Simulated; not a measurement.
# Angle-resolved view of bilayer H-TaSe2

Aim: the bands that angle-resolved photoemission would see on bilayer H-TaSe2, and the vacuum level. The plain 1×1 cell leaves out the charge-density wave that the real sheet forms. Spin–orbit coupling is left out of the bands unless a step names it.

Method: DFT, LDA, plane-wave PAW, default files, scalar-relativistic.

### 1. Set-up

The structure is hexagonal, space group P6_3/mmc (No. 194). Conventional cell: a = 3.430 Å, b = 3.430 Å, c = 12.710 Å, α = 90.00°, β = 90.00°, γ = 120.00°. Ta has 6 Se at 2.60 Å nearest. Se has 3 Ta at 2.60 Å nearest. Farther neighbours and most contacts between anions are not listed.

### 2. The crystal that the slab is cut from

The crystal itself, as given and without relaxation, is the reference for what the surface changes.

Contents of input.yaml:

```yaml
crystal:
  lattice:
    - [3.43, 0.0, 0.0]
    - [-1.715, 2.970467135, 0.0]
    - [0.0, 0.0, 12.71]
  atoms:
    - { symbol: Ta, position: [0.0, 0.0, 0.75] }
    - { symbol: Ta, position: [0.0, 0.0, 0.25] }
    - { symbol: Se, position: [0.6666666667, 0.3333333333, 0.882] }
    - { symbol: Se, position: [0.3333333333, 0.6666666667, 0.382] }
    - { symbol: Se, position: [0.6666666667, 0.3333333333, 0.618] }
    - { symbol: Se, position: [0.3333333333, 0.6666666667, 0.118] }
kpoints:
  mp_grid: { grid: [12, 12, 2] }
scf:
  occupations: { method: fermi_dirac, width: 0.02 }
  n_extra_bands: 12
hamiltonian:
  xc: lda
  pseudopotentials: { kind: paw }
output:
  forces: true
  stress: true
  efg: { contact_densities: true }
  dos:
    projected: true
    de: 0.05
    e_range: [-30, 12]
    nscf_kmesh: { grid: [12, 12, 4] }
```

The run is started by

```console
$ dft run input.yaml --threads 4 --pin off --max-ram 8192MiB --backend cpu --events-out ev --progress --plain --runs-dir out
```

Numbers of over 12 decimals in the logs are rounded to 6 here.

Log:

```text
scf.n_extra_bands = 12 over 45 filled bands (N_el = 90.0): the run solves 57 bands
Ta: output.efg is read without spin–orbit coupling, which moves field gradients at and beside such atoms by some per cent and up to a factor of two; PAW files take it under magnetization.noncollinear and magnetization.spin_orbit
Engine: dft, aarch64-unknown-linux-gnu
Pseudopotentials: kind: paw
Pseudopotential: Ta, paw, valence charge 13, recommended cutoff 420 eV (normal), Ta.paw
Pseudopotential: Se, paw, valence charge 16, recommended cutoff 420 eV (normal), Se.paw
Functional definition: SPW92
  exchange = slater_x
  correlation = pw_c
Crystal: 6 atoms, lattice volume = 129.498 Å³
Basis set: ecut = 420 eV, 2515 PW (Γ)
Bands: 57, of which v1, the nominal top of the filled ones, is band 45 counted from 1 (44 counted from 0)
Symmetry: 24 space group operations
Space group: P63/mmc (ITA 194), of the structure as read, at distance tolerance 5.1e-5 Å
k-points: 38 of 288
Non-local potential: Ta, projectors of the file, l = 0: 3, l = 1: 2, l = 2: 2, l = 3: 1
Non-local potential: Se, projectors of the file, l = 0: 2, l = 1: 2, l = 2: 3, l = 3: 1
PAW form: soft (Blöchl's): semilocal exchange-correlation on the pseudo side does not see the compensation charge
PAW frozen core: Ta, regenerated for the run's functional, and the local potential with it (the file was generated under x = pbe(κ = 0.804, μ = 0.219515), c = pbe(β = 0.066725))
PAW frozen core: Se, regenerated for the run's functional, and the local potential with it (the file was generated under x = pbe(κ = 0.804, μ = 0.219515), c = pbe(β = 0.066725))
PAW one-centre angular grid: Ta, 590 points (default); XC on 64 Gauss nodes
PAW one-centre angular grid: Se, 590 points (default); XC on 64 Gauss nodes
Initial density: superposition of atomic densities (neutral atoms: chi_scale 0, normalization atom), corrected by the library's trained network
Initial wavefunctions: pseudopotential atomic-orbital guess
Functional: x = slater, c = lda
SCF iter   1: F=—  HF=-40903.243343 eV  |F-HF|=—  |Δ(HF+E_count)|=         —  Δρ=5.55e-3  dr2=1.99e-2  ethr=1.77e-3  ⟨swp⟩=6.1  Hψ=8198  notcnv=0  defer=35
preconditioner: auto → LDOS  [metal: Δε(μ)=0.030 eV  Ē_g=9.195 eV  σ=0.020 eV  W_gap=0.36  n_scr=40 (ndim 8)  ℏωp=19.0 eV  f_vac=0.028  D(μ)=4.80/eV (n_scr^D=52)  β→1.0]
SCF iter   2: F=—  HF=-40903.243538 eV  |F-HF|=—  |Δ(HF+E_count)|=   1.95e-4  Δρ=9.62e-4  dr2=1.08e-3  ethr=2.21e-5  ⟨swp⟩=2.5  Hψ=4346  notcnv=0  defer=143
SCF iter   3: F=—  HF=-40903.243405 eV  |F-HF|=—  |Δ(HF+E_count)|=   1.33e-4  Δρ=4.05e-4  dr2=2.36e-4  ethr=1.20e-6  ⟨swp⟩=2.0  Hψ=3654  notcnv=0  defer=143
SCF iter   4: F=—  HF=-40903.243287 eV  |F-HF|=—  |Δ(HF+E_count)|=   1.18e-4  Δρ=1.95e-4  dr2=4.28e-5  ethr=2.62e-7  ⟨swp⟩=2.0  Hψ=3656  notcnv=0  defer=143
SCF iter   5: F=—  HF=-40903.243291 eV  |F-HF|=—  |Δ(HF+E_count)|=   3.43e-6  Δρ=6.27e-5  dr2=4.59e-6  ethr=4.76e-8  ⟨swp⟩=2.1  Hψ=2599  notcnv=0  defer=143
SCF iter   6: F=—  HF=-40903.243291 eV  |F-HF|=—  |Δ(HF+E_count)|=   5.20e-7  Δρ=1.35e-5  dr2=2.91e-7  ethr=5.10e-9  ⟨swp⟩=2.1  Hψ=2640  notcnv=0  defer=143
SCF iter   7: F=-40903.243291 eV  HF=-40903.243291 eV  |F-HF|=2.49e-8  |Δ(HF+E_count)|=   8.57e-9  Δρ=2.53e-6  dr2=2.70e-8  ethr=1.11e-10  ⟨swp⟩=9.4  Hψ=8015  notcnv=0
SCF 1 converged in 7 iterations: F = -40903.243291 eV  dr2 = 2.70e-8
  greatest PAW one-centre occupation: 1.000 electrons in one spin orbital (limit 2), on the Ta atom at site 1 (counted from 0), in its partial waves of l = 0
NSCF: frozen V_eff on 57 k-points
SCF converged after 7 iterations
Free energy (F): -40903.243291 eV
Harris-Foulkes:  -40903.243291 eV  (|F-HF|=2.49e-8)
Internal energy: -40903.236503 eV  (E = F + TS)
E sigma→0 (E₀):  -40903.239897 eV
Entropy (-TS):   -0.006788 eV (-1.131 meV/atom)
Fermi energy:    11.101012 eV
--- Per-component energies (eV) ---
  E_band       = -1752.846720
  E_kinetic    = 1210.997445
  E_local      = -11033.185855  (includes V_loc(G=0)·N_el)
  E_nonlocal   = -2316.455224
  E_hartree    = 5286.359120
  E_xc         = -849.831200
  E_vxc        = -804.460220  (∫ρ·V_xc dr)
  E_paw        = -23605.588553  (= ΣΔE_a)
  E_vpaw       = 617.540781  (= ΣTr[D̂ρ^β])
  E_aug_tail   = -0.002033  (compensation charges beyond the density's cutoff)
  E_ewald      = -9604.917458
  E_core_change = 9.387255  (= ΣΔE_core)
  E_smearing   = -0.006788  (= −TS)
  E_closure    = -0.000000  (closes the sum)
  Σ components = -40903.243291   (vs F -40903.243291, Δ=0.00e0)
--- Forces (eV/Å), atoms counted from 1 ---
  atom   1  Ta     0.00000000     0.00000000     0.00000000
  atom   2  Ta    -0.00000000    -0.00000000    -0.00000000
  atom   3  Se     0.00000000     0.00000000    -0.39368417
  atom   4  Se     0.00000000    -0.00000000    -0.39368417
  atom   5  Se    -0.00000000     0.00000000     0.39368417
  atom   6  Se    -0.00000000    -0.00000000     0.39368417
  max |Σ_I F_I| component: 4.63e-18 eV/Å
--- Stress (GPa, compression-positive) ---
       -3.712266       0.000000      -0.000000
        0.000000      -3.712266       0.000000
       -0.000000       0.000000      -4.500548
  P = ⅓ Tr σ = -3.9750 GPa (-39.750 kbar)
--- PAW observables at the nuclei: V_zz in 10²¹ V/m², potentials from the cell's mean, atoms counted from 1 ---
  atom   1  Ta V_zz =   -18.058431   η = 0.0000   by run symmetry: allowed
            electrostatic potential = -14489.436019 V   contact ρ = 8123648.871810 e/Å³
  atom   2  Ta V_zz =   -18.058431   η = 0.0000   by run symmetry: allowed
            electrostatic potential = -14489.436019 V   contact ρ = 8123648.871810 e/Å³
  atom   3  Se V_zz =    -5.070585   η = 0.0000   by run symmetry: allowed
            electrostatic potential = -4714.661519 V   contact ρ = 261629.233515 e/Å³
  atom   4  Se V_zz =    -5.070585   η = 0.0000   by run symmetry: allowed
            electrostatic potential = -4714.661519 V   contact ρ = 261629.233515 e/Å³
  atom   5  Se V_zz =    -5.070585   η = 0.0000   by run symmetry: allowed
            electrostatic potential = -4714.661519 V   contact ρ = 261629.233515 e/Å³
  atom   6  Se V_zz =    -5.070585   η = 0.0000   by run symmetry: allowed
            electrostatic potential = -4714.661519 V   contact ρ = 261629.233515 e/Å³
--- Band table (eV; the first three rows and the last of 38) ---
  k-point 0: bands = [... 41 lower, 10.3004, 10.3004, 11.0612, 11.3107, 12.3851, 14.2035, 14.2035, 14.3274, ... 8 higher]
  k-point 1: bands = [... 41 lower, 10.2770, 10.2770, 10.2770, 12.1577, 12.1577, 14.2472, 14.2472, 14.2472, ... 8 higher]
  k-point 2: bands = [... 41 lower, 10.1501, 10.1753, 11.0757, 11.3086, 12.1609, 14.0232, 14.1564, 14.1999, ... 8 higher]
  k-point 37: bands = [... 41 lower, 8.3224, 9.2886, 9.2886, 11.8086, 11.8086, 13.2910, 13.2910, 14.4179, ... 8 higher]
```

Run time: 10 s. Hardware: 4 threads of Arm Neoverse V1, shared host; peak memory 0.65 GiB.

Reading the cycles: dr2 is the Hartree energy of the density residual (eV), the measure of convergence; HF is the Harris–Foulkes estimate of the energy, which meets the free energy F at convergence.

This step gave:

```yaml
free_energy: -40903.2433 eV
energy_at_zero_smearing: -40903.2399 eV
smearing_term_ts: 0.006788 eV
fermi_energy: 11.10 eV
symmetry_operations: 24
pressure: -3.975 GPa
zero_of_energy: Fermi level
share_of_occupied_states_in_no_projected_shell: 0.0102 of the occupied states in the window
dos_at_the_fermi_level: 5.345 states/eV/cell
```

The DOS has structure finer than the step of the table below, so its rows give means over 1 eV, whole bins alone (the curve runs from -15.8 to 6.47 eV). Peaks (eV: height): total -12.2: 9.57, -3.5: 8.58, 3.0: 11.5, 3.4: 9.04; Se 4p -4.2: 3.88, -3.5: 5.41, -2.5: 5.01, -1.4: 4.96; Ta 5d -0.1: 4.62, 3.0: 7.70, 3.4: 6.10, 4.7: 2.91; Se 4s -12.2: 8.07; Ta 6s -13.9: 0.355, -5.0: 0.538, -4.2: 0.427, 3.4: 0.268.

* holds the states left over by the projection beside any projected weight of its own. Table of DOS by E, zero at the Fermi level; means over each step; values in states/eV/cell:

```csv
E (eV),total,Se 4p,Ta 5d,Se 4s,Ta 6s,Ta 6p*
-15,0,0,0,0,0,0
-14,0.847,0.0258,0.00901,0.578,0.231,0.00302
-13,4.01,0.126,0.238,3.35,0.257,0.0325
-12,3.14,0.0411,0.397,2.67,0.0174,0.0133
-11,0,0,0,0,0,0
-10,0,0,0,0,0,0
-9,0,0,0,0,0,0
-8,0,0,0,0,0,0
-7,0,0,0,0,0,0
-6,0.572,0.376,0.100,0.0233,0.0659,0.00645
-5,4.10,2.69,0.894,0.129,0.336,0.0493
-4,4.58,3.07,1.02,0.215,0.206,0.0739
-3,4.67,3.19,1.23,0.112,0.0570,0.0814
-2,5.82,3.93,1.69,0.0738,0.0267,0.107
-1,4.12,3.04,0.919,0.0619,0.0112,0.0850
0,3.76,1.02,2.53,0.0504,0.0544,0.104
1,0.377,0.0911,0.263,0.0126,0.00395,0.00650
2,0.958,0.243,0.622,0.0206,0.0271,0.0455
3,7.37,1.83,4.96,0.136,0.161,0.289
4,4.97,1.58,2.77,0.118,0.127,0.371
5,3.37,1.13,1.37,0.137,0.329,0.403
```

Maxima picked by a test of local sharpness, so broad peaks and shoulders can be missing; peaks within 0.45 eV of a curve's cut are left out. Valence peaks, by row:

```csv
photon energy (eV),binding energy (eV),height (% of the maximum within 13 eV),main shell,its share (%)
21.2,4.5,64.15,Se 4p,56.26
21.2,3.5,72.92,Se 4p,52.73
21.2,1.65,100,Se 4p,52.11
21.2,0.25,62.93,Ta 5d,76.57
100,12.5,100,Se 4s,89.54
100,4.5,50.64,Se 4p,50.42
100,3.5,57.35,Se 4p,47.43
100,1.65,73.91,Se 4p,49.87
100,0.25,46.73,Ta 5d,75.08
150,12.55,100,Se 4s,95.76
150,4.45,47.09,Se 4p,77.61
150,3.55,51.05,Se 4p,76.09
150,1.6,64.48,Se 4p,82.09
1487,12.5,97.06,Se 4s,87.07
1487,4.5,68.35,Se 4p,58.65
1487,3.5,76.51,Se 4p,55.82
1487,1.65,100,Se 4p,57.87
1487,0.25,57.82,Ta 5d,69.54
5415,12.55,100,Se 4s,91.91
5415,4.5,40.47,Se 4p,49.96
5415,3.55,45.12,Se 4p,47.68
5415,1.65,56.35,Se 4p,51.8
5415,0.25,34.59,Ta 5d,71.62
```

The spectra weight each projected shell by its atomic cross section (Dirac–Hartree–Slater) and angular factor, for unpolarised light with the analyser at 60° from the beam. Broadening, on top of any smearing of the DOS itself: a Gaussian of 0.6 eV and a Lorentzian of 0.2 eV plus 0.03 times the binding energy (full widths), Fermi edge at 300 K. The files freeze Ta 4f, so the spectra stop above those lines. Curves are cut 10 eV under the photon energy, above any shell that the free atom's threshold puts out of reach, or at the lower edge of the window: 11.2 eV at 21.2 eV, 15.8 eV at 100 eV, 15.8 eV at 150 eV, 15.8 eV at 1486.7 eV and 15.8 eV at 5414.7 eV. Dipole terms alone, which is rough above 3 keV; no background, satellites or final-state effects.

Share of each shell in the spectrum's area (%), by photon energy:

```csv
shell,21.2 eV,100 eV,150 eV,1486.7 eV,5414.7 eV
Ta 6s,0.0,0.8,1.0,1.0,2.1
Ta 5d,49.9,34.0,9.9,32.2,28.0
Se 4s,0.0,34.4,40.6,26.8,41.2
Se 4p,49.9,30.7,48.4,39.9,28.4
```

At this lattice the functional leaves a pressure of -4.0 GPa, which narrows the bands against the functional's own equilibrium. At the Fermi level the DOS is 5.34 states/eV a cell, and on the broadened curves Ta 5d holds 71 % of the total there.

### 3. Relaxation

System of this step: TaSe2. The cell holds 6 atoms: 4 Se and 2 Ta. Cell: a = 3.430 Å, b = 3.430 Å, c = 24.710 Å, α = 90.0°, β = 90.0°, γ = 120.0°. It derives from TaSe2. How the cell was made: sheets cut from a layered crystal; 2 sheets. Regions: L1, 1 atom (1 Se); L2, 1 atom (1 Ta); L3, 1 atom (1 Se); mid, 1 atom (1 Se); rest, 2 atoms (1 Ta and 1 Se). Vacuum lies along c.

The cut or typed positions aren't at rest, and spectra shift with geometry, so the relaxation comes first. A dispersion term is on, which sets the spacing of the sheets. Its parameters are those fitted for PBE, a rough choice beside LDA, which binds strongly by itself.

Contents of input.yaml:

```yaml
crystal:
  lattice:
    - [3.43, 0.0, 0.0]
    - [-1.715, 2.970467135, 0.0]
    - [0.0, 0.0, 24.71044]
  atoms:
    - { symbol: Se, position: [0.666666667, 0.333333333, 0.696484563] }
    - { symbol: Ta, position: [0.0, 0.0, 0.628589374] }
    - { symbol: Se, position: [0.666666667, 0.333333333, 0.560694184] }
    - { symbol: Se, position: [0.333333333, 0.666666667, 0.439305816] }
    - { symbol: Ta, position: [0.0, 0.0, 0.371410626] }
    - { symbol: Se, position: [0.333333333, 0.666666667, 0.303515437] }
kpoints:
  mp_grid: { grid: [6, 6, 1] }
scf:
  occupations: { method: fermi_dirac, width: 0.02 }
  n_extra_bands: 8
hamiltonian:
  xc: lda
  pseudopotentials: { kind: paw }
  dispersion: d3bj
output:
  forces: true
  write_potential: true
  volumetric_format: []
relax:
  f_tol: 0.03
  max_steps: 45
```

Log:

```text
Warning: the engine holds no damping parameters fitted to this dispersion correction and functional, so the run takes those fitted to pbe (hamiltonian.dispersion, under Limitations)
[...]
Crystal: 6 atoms, lattice volume = 251.767 Å³
Basis set: ecut = 420 eV, 4871 PW (Γ)
Bands: 53, of which v1, the nominal top of the filled ones, is band 45 counted from 1 (44 counted from 0)
Symmetry: 12 space group operations
[...]
k-points: 7 of 36
[...]
SCF iter   1: F=—  HF=-40905.378604 eV  |F-HF|=—  |Δ(HF+E_count)|=         —  Δρ=4.17e-3  dr2=8.25e-2  ethr=1.77e-3  ⟨swp⟩=7.6  Hψ=1391  notcnv=0
[...]
SCF iter   6: F=-40905.375921 eV  HF=-40905.375927 eV  |F-HF|=6.09e-6  |Δ(HF+E_count)|=   2.27e-6  Δρ=3.92e-5  dr2=9.38e-6  ethr=2.50e-8  ⟨swp⟩=12.6  Hψ=3711  notcnv=0
SCF 1 converged in 6 iterations: F = -40905.375921 eV  dr2 = 9.38e-6
[...]
relax step   1: F+E_penalty+E_count = -40905.37592111 eV  Δ(F+E_penalty+E_count) = +0.000e0 eV  max|allowed force component| = 5.457e-1 eV/Å  Δτ_max = 0.0000 Å  (6 SCF iters, dr2 threshold 2.25e-5 eV, accepted)
[...]
iter 1 solved again at ethr=2.12e-4 eV; its pass at ethr=3.10e-3 eV (dr2=1.90e-1 eV) is discarded
[...]
SCF iter   7: F=-40905.405604 eV  HF=-40905.405602 eV  |F-HF|=2.44e-6  |Δ(HF+E_count)|=   2.05e-6  Δρ=2.79e-5  dr2=1.66e-6  ethr=2.07e-8  ⟨swp⟩=12.3  Hψ=3444  notcnv=0
SCF 2 converged in 7 iterations: F = -40905.405604 eV  dr2 = 1.66e-6
relax step   2: F+E_penalty+E_count = -40905.40560447 eV  Δ(F+E_penalty+E_count) = -2.968e-2 eV  max|allowed force component| = 9.252e-1 eV/Å  Δτ_max = 0.1945 Å  (7 SCF iters, dr2 threshold 1.86e-5 eV, accepted)
SCF iter   1: F=—  HF=-40905.560636 eV  |F-HF|=—  |Δ(HF+E_count)|=         —  Δρ=9.36e-3  dr2=1.81e-1  ethr=2.84e-3  ⟨swp⟩=5.7  Hψ=935  notcnv=0  defer=1
[...]
SCF iter   6: F=-40905.522586 eV  HF=-40905.522590 eV  |F-HF|=3.19e-6  |Δ(HF+E_count)|=   3.00e-5  Δρ=4.46e-5  dr2=1.09e-5  ethr=5.94e-8  ⟨swp⟩=11.7  Hψ=3415  notcnv=0
SCF 3 converged in 6 iterations: F = -40905.522586 eV  dr2 = 1.09e-5
  Residual-converged pass: ⟨swp⟩=1.0  Hψ=399  notcnv=0  max |occ|·‖R‖ = 7.0e-9 eV (tolerance 1.0e-8 eV)  dr2=1.09e-5  dr2_onsite=4.92e-7  max |Δocc| = 4.9e-14
relax step   3: F+E_penalty+E_count = -40905.52258646 eV  Δ(F+E_penalty+E_count) = -1.170e-1 eV  max|allowed force component| = 1.218e-1 eV/Å  Δτ_max = 0.1943 Å  (6 SCF iters, dr2 threshold 5.35e-5 eV, accepted)
[...]
relax step   4: F+E_penalty+E_count = -40905.52350638 eV  Δ(F+E_penalty+E_count) = -9.199e-4 eV  max|allowed force component| = 2.154e-2 eV/Å  Δτ_max = 0.0050 Å  (5 SCF iters, dr2 threshold 9.27e-7 eV, accepted)
[...]
SCF iter   3: F=-40905.523507 eV  HF=-40905.523507 eV  |F-HF|=6.64e-8  |Δ(HF+E_count)|=   9.85e-9  Δρ=2.96e-6  dr2=7.88e-8  ethr=1.11e-10  ⟨swp⟩=10.0  Hψ=2600  notcnv=0
SCF 5 converged in 3 iterations: F = -40905.523507 eV  dr2 = 7.88e-8
relax step   5: F+E_penalty+E_count = -40905.52350669 eV  Δ(F+E_penalty+E_count) = -3.136e-7 eV  max|allowed force component| = 2.154e-2 eV/Å  Δτ_max = 0.0000 Å  (3 SCF iters, accepted)
NSCF: frozen V_eff on 7 k-points
the band table was solved once a step of the walk had ended and its energy, with any forces and stress, was formed, with the checks that follow a solve (1831 applications of the Hamiltonian). They found nothing against the state; the energy, forces and stress were not computed again (output.eigenvalues in the input reference)
WARN: The output density's exchange-correlation potential varies sharply where the density is thin. Do not read a vacuum level from v_tot or v_xc, or from such a field of the output density. On a cell that repeats whose density bears no net charge and no dipole along the vacuum's axis use v_es (v_loc + v_h of the components); under efield.dipole_correction with no amplitude use v_es + v_field, which holds any externa [...]
SCF converged after 3 iterations
Free energy (F): -40905.523507 eV
[...]
Internal energy: -40905.513684 eV  (E = F + TS)
E sigma→0 (E₀):  -40905.518596 eV
Entropy (-TS):   -0.009822 eV (-1.637 meV/atom)
Fermi energy:    2.928764 eV
[...]
--- Forces (eV/Å), atoms counted from 1 ---
  atom   1  Se     0.00000000     0.00000000    -0.00940191
  atom   2  Ta     0.00000000     0.00000000     0.02153724
  atom   3  Se    -0.00000000     0.00000000    -0.00502209
  atom   4  Se     0.00000000    -0.00000000     0.00502209
  atom   5  Ta     0.00000000    -0.00000000    -0.02153724
  atom   6  Se     0.00000000    -0.00000000     0.00940191
  max |Σ_I F_I| component: 9.25e-18 eV/Å
--- Band table (eV; the first three rows and the last of 7) ---
  k-point 0: bands = [... 41 lower, 1.9891, 1.9891, 2.3220, 3.5133, 4.4089, 5.8947, 5.8947, 6.2599, ... 4 higher]
  k-point 1: bands = [... 41 lower, 1.4814, 1.6475, 2.4400, 3.2016, 3.5186, 5.5944, 5.8057, 5.8239, ... 4 higher]
  k-point 2: bands = [... 41 lower, 1.6074, 1.8420, 2.0315, 2.4197, 2.6964, 5.6828, 5.7383, 5.9840, ... 4 higher]
  k-point 6: bands = [... 41 lower, 0.4564, 1.1891, 1.1891, 3.6240, 3.6240, 5.0094, 5.0365, 6.6142, ... 4 higher]
--- Relaxed structure (5 steps of the walk, 5 accepted, 0 SCFs on fresh bases) ---
  F+E_penalty+E_count = -40905.52350669 eV   max|allowed force component| = 2.154e-2 eV/Å
  atoms:
    - { symbol: Se, position: [0.666667, 0.333333, 0.684020] }
    - { symbol: Ta, position: [-6.063321955387281e-18, 0, 0.617218] }
    - { symbol: Se, position: [0.666667, 0.333333, 0.551321] }
    - { symbol: Se, position: [0.333333, 0.666667, 0.448679] }
    - { symbol: Ta, position: [6.063321955387282e-18, 0, 0.382782] }
    - { symbol: Se, position: [0.333333, 0.666667, 0.315980] }
```

Wall time 5.9 s (4 threads); peak memory 0.64 GiB.

Relaxation path:

```csv
step,energy less that of the first step (eV),largest force component (eV/Å)
1,0.0000,0.5457
2,-0.0297,0.9252
3,-0.1467,0.1218
4,-0.1476,0.0215
5,-0.1476,0.0215
```

Forces are held to the 12 operations that the run works with; a distortion that breaks them can't arise in this run.

The atoms that moved most (Å):

```
atom     dx     dy      dz  length
 Se6  0.000  0.000   0.308   0.308
 Se1  0.000  0.000  -0.308   0.308
 Ta2  0.000  0.000  -0.281   0.281
 Ta5  0.000  0.000   0.281   0.281
 Se3  0.000  0.000  -0.232   0.232
 Se4  0.000  0.000   0.232   0.232
```

Final coordinates:

```xyz
6
Lattice="3.4300 0.0000 0.0000 -1.7150 2.9705 0.0000 0.0000 0.0000 24.7104" Properties=species:S:1:pos:R:3
Se    1.7150    0.9902   16.9024
Ta    0.0000    0.0000   15.2517
Se    1.7150    0.9902   13.6234
Se    0.0000    1.9803   11.0871
Ta    0.0000    0.0000    9.4587
Se    0.0000    1.9803    7.8080
```

This step gave:

* free energy: -40905.5235 eV
* energy at zero smearing: -40905.5186 eV
* smearing term TS: 0.009822 eV
* Fermi energy: 2.929 eV
* symmetry operations: 12
* work function, upper face: 5.734 eV
* work function, lower face: 5.734 eV

The relaxation ends 25 meV an atom lower, with a largest force component of 0.022 eV/Å.

(Part 1 of 3 ends here.)

[Logs are printed without paths, hosts, clocks, repeated set-up lines and the standing remarks that a program may print on its own settings, such as how far it seeks lower states.]

[Hosts, paths, dates, database ids (printed as entryN), source tags and the programs' standing remarks are cut or masked in the printed files.]

[Maps of the electrostatic potential energy from the program leave out the sawtooth potential of an applied field or a dipole correction, so their vacuum need not be flat; work functions include it.]
